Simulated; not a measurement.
# ZrIr3: spectral function in the small cell's zone, part 2 of 2

Aim: the bands of ZrIr3 unfolded onto the small cell's zone, to see what the superstructure does to them. Spin–orbit coupling is left out of the bands unless a step names it.

DFT, LDA, plane-wave PAW, default files, scalar-relativistic.

So far: The starting structure; Effective bands.

## (2) Effective bands (continued)

Maxima picked by a test of local sharpness, so broad peaks and shoulders can be missing; peaks within 0.45 eV of a curve's cut are left out. Valence peaks, by row:

| photon energy (eV) | binding energy (eV) | height (% of the maximum within 13 eV) | main shell | its share (%) |
| --- | --- | --- | --- | --- |
| 21.2 | 4.8 | 68.57 | Ir 5d | 85.41 |
| 21.2 | 3 | 73.38 | Ir 5d | 87.64 |
| 21.2 | 2 | 100 | Ir 5d | 84.33 |
| 21.2 | 1.2 | 80.78 | Ir 5d | 85.78 |
| 150 | 26.2 | 94.83 | Zr 4p | 99.33 |
| 150 | 4.85 | 69.66 | Ir 5d | 74.6 |
| 150 | 3 | 72.31 | Ir 5d | 79.48 |
| 150 | 2 | 100 | Ir 5d | 75.36 |
| 150 | 1.2 | 79.97 | Ir 5d | 77.44 |
| 150 | 0.45 | 61.14 | Ir 5d | 67.54 |
| 1487 | 26.2 | 49.93 | Zr 4p | 98.72 |
| 1487 | 4.75 | 69.85 | Ir 5d | 95.45 |
| 1487 | 3 | 75.8 | Ir 5d | 96.32 |
| 1487 | 2 | 100 | Ir 5d | 95.74 |
| 1487 | 1.15 | 81.8 | Ir 5d | 96.27 |
| 5950 | 26.2 | 47.79 | Zr 4p | 98.42 |
| 5950 | 4.75 | 70.58 | Ir 5d | 95.86 |
| 5950 | 3 | 76.51 | Ir 5d | 96.85 |
| 5950 | 2 | 100 | Ir 5d | 97.16 |
| 5950 | 1.15 | 81.95 | Ir 5d | 97.52 |
| 8048 | 26.2 | 49.43 | Zr 4p | 98.34 |
| 8048 | 4.8 | 70.98 | Ir 5d | 94.58 |
| 8048 | 3 | 76.69 | Ir 5d | 96.13 |
| 8048 | 2 | 100 | Ir 5d | 96.66 |
| 8048 | 1.15 | 81.87 | Ir 5d | 97.11 |

Shapes are the site's partial DOS without matrix elements, which overweights lines from ligand s bands. Table of intensity by emission energy less the core level's binding energy, zero at the Fermi level; read off at these points; values in % of the unpolarised maximum:

| emission energy less the core level's binding energy (eV) | Ir L-beta5 | Zr L-beta2 |
| --- | --- | --- |
| -27.0 | 1.93 | 0.483 |
| -26.0 | 2.09 | 0.550 |
| -25.0 | 2.22 | 0.524 |
| -24.0 | 2.36 | 0.519 |
| -23.0 | 2.52 | 0.547 |
| -22.0 | 2.73 | 0.595 |
| -21.0 | 3.00 | 0.659 |
| -20.0 | 3.34 | 0.738 |
| -19.0 | 3.74 | 0.835 |
| -18.0 | 4.24 | 0.956 |
| -17.0 | 4.86 | 1.11 |
| -16.0 | 5.63 | 1.30 |
| -15.0 | 6.59 | 1.54 |
| -14.0 | 7.84 | 1.87 |
| -13.0 | 9.47 | 2.32 |
| -12.0 | 11.7 | 2.97 |
| -11.0 | 14.7 | 3.94 |
| -10.0 | 19.0 | 5.53 |
| -9.0 | 25.4 | 8.46 |
| -8.0 | 34.7 | 14.8 |
| -7.0 | 47.8 | 31.1 |
| -6.0 | 64.4 | 63.7 |
| -5.0 | 81.0 | 83.9 |
| -4.0 | 93.6 | 81.5 |
| -3.0 | 99.7 | 87.3 |
| -2.8 | 100.0 | 89.7 |
| -2.0 | 97.5 | 99.8 |
| -1.0 | 85.9 | 86.8 |
| 0.0 | 67.7 | 54.0 |
| 1.0 | 49.3 | 21.3 |

Recipe: projected DOS times atomic cross section and asymmetry factor (unpolarised light, 54.7° from the beam), occupied states only, Fermi edge at 77 K, a Lorentzian width of 0.1 eV growing by 0.05 eV per eV of binding energy, and a resolution of 0.35 eV. Curves are cut 10 eV under the photon energy, above any shell that the free atom's threshold puts out of reach, or at the lower edge of the window: 11.2 eV at 21.2 eV, 27.8 eV at 150 eV, 27.8 eV at 1486.7 eV, 27.8 eV at 5950 eV and 27.8 eV at 8047.8 eV. A star in tables and legends marks shells that hold the states left over by the projection (1.6 % of the filled ones), a stand-in for orbitals that the files don't project on. Matrix elements of the solid and inelastic losses aren't modelled, nor non-dipole terms, which matter above 3 keV.

How the area divides among the shells (%):

| shell | 21.2 eV | 150 eV | 1486.7 eV | 5950 eV | 8047.8 eV |
| --- | --- | --- | --- | --- | --- |
| Ir 6s | 0.2 | 1.9 | 1.2 | 3.0 | 4.0 |
| Ir 5d | 84.0 | 50.2 | 76.0 | 76.9 | 75.5 |
| Zr 4p | 0.0 | 31.5 | 19.7 | 18.7 | 19.1 |
| Zr 4d | 15.6 | 15.4 | 2.7 | 0.6 | 0.5 |

Cross sections used, in Mb an electron:

| shell | 21.2 eV | 150 eV | 1486.7 eV | 5950 eV | 8047.8 eV |
| --- | --- | --- | --- | --- | --- |
| Ir 6s | 0.068 | 0.0068 | 2.9e-4 | 2.7e-5 | 1.5e-5 |
| Ir 5d | 4.0 | 0.021 | 0.0021 | 7.8e-5 | 3.2e-5 |
| Zr 4p | - | 0.056 | 0.0024 | 8.2e-5 | 3.5e-5 |
| Zr 4d | 5.5 | 0.047 | 5.6e-4 | 4.9e-6 | 1.5e-6 |

States with weight above 0.08 nearest the zero at Γ of the zone, within the window kept, -8.8 to 3.5 eV (levels that the program groups as degenerate share a row):

| E (eV) | weight, total |
| --- | --- |
| -5.73 | 0.10 |
| -2.30 | 2.69 |
| -0.02 | 1.60 |

States with weight above 0.08 nearest the zero at X of the zone, within the window kept, -8.8 to 3.5 eV (levels that the program groups as degenerate share a row):

| E (eV) | weight, total |
| --- | --- |
| -6.33 | 0.66 |
| -6.10 | 0.32 |
| -5.73 | 0.97 |
| -2.30 | 0.10 |
| -0.02 | 0.13 |
| 1.29 | 0.33 |
| 1.85 | 1.00 |
| 3.05 | 0.99 |

States with weight above 0.08 nearest the zero at U of the zone, within the window kept, -8.8 to 3.5 eV (levels that the program groups as degenerate share a row):

| E (eV) | weight, total |
| --- | --- |
| -5.37 | 0.85 |
| -5.09 | 0.12 |
| -4.37 | 0.93 |
| -1.40 | 0.82 |
| -0.88 | 0.19 |
| -0.08 | 0.46 |
| 0.83 | 0.35 |
| 2.98 | 0.16 |
| 3.33 | 0.16 |

States with weight above 0.08 nearest the zero at K of the zone, within the window kept, -8.8 to 3.5 eV (levels that the program groups as degenerate share a row):

| E (eV) | weight, total |
| --- | --- |
| -5.37 | 0.85 |
| -5.09 | 0.12 |
| -4.37 | 0.93 |
| -1.40 | 0.82 |
| -0.88 | 0.19 |
| -0.08 | 0.46 |
| 0.83 | 0.35 |
| 2.98 | 0.16 |
| 3.33 | 0.16 |

At this lattice the functional leaves a pressure of -6.6 GPa, which narrows the bands against the functional's own equilibrium. At the Fermi level the DOS is 2.67 states/eV a cell, and on the broadened curves Ir 5d holds 75 % of the total there.

## (3) Summary of results

| Item | Value |
| --- | --- |
| least gap of the main run, on its meshes and path | under 0.05 eV or none |
| weight of the stored levels near the edges (6 eV each way at most) held by levels of under half a state | 37 %, in 9.6 levels a point |
| strongest listed peak within 13 eV of the zero, at 1486.7 eV | 2.0 eV binding, mostly Ir 5d |
| strongest listed peak within 13 eV of the zero, at 21.2 eV | 2.0 eV binding, mostly Ir 5d |
| Ir 5d centre of the filled part | -3.04 eV (7.9 states an atom) |

**Reading.** In ZrIr3, 41 % of the unfolded weight of the stored levels near the edges (6 eV each way at most) lies in levels of weight 0.8 or more, which follow one band of the small cell, and 37 % in levels under 0.5; close or degenerate levels can share a band's weight without a visible splitting, and the cell has no clear gap on its mesh. At 21.2 eV the valence spectrum has its highest listed peaks within 10.8 eV at 1.2 eV (Ir 5d), 2.0 eV (Ir 5d), 3.0 eV (Ir 5d) and 4.8 eV (Ir 5d). At 1486.7 eV the valence spectrum has its highest listed peaks within 13 eV at 1.1 eV (Ir 5d), 2.0 eV (Ir 5d), 3.0 eV (Ir 5d) and 4.8 eV (Ir 5d). The shell named is the one with most of the intensity, cross sections included, not always the one with most states there. Spin–orbit coupling is left out, which matters for the heavy atoms here. The small cell is a construct: the lattice that results if the sites told apart by the superstructure are taken as alike. No such crystal need exist. Point labels of the unfolded spectra are those of the small cell's ideal zone; band tables of other cells use their own zones, and a strained cell shifts the points a little. In an ordered cell, fractional weights come from the new period, which folds the small cell's bands onto each other and mixes them.

Run time: 3.3 s on 4 threads of Intel Xeon Platinum 8559C (Emerald Rapids), shared host (SCF, states at listed k-points, bands and DOS, LDA, ZrIr3, 4 atoms, k-mesh 8×8×8, cutoff 420 eV, dense mesh 12×12×12).

[Hosts, paths, dates, database ids (printed as entryN), source tags and the programs' standing remarks are cut or masked in the printed files.]

[Maps of the electrostatic potential energy from the program leave out the sawtooth potential of an applied field or a dipole correction, so their vacuum need not be flat; work functions include it.]
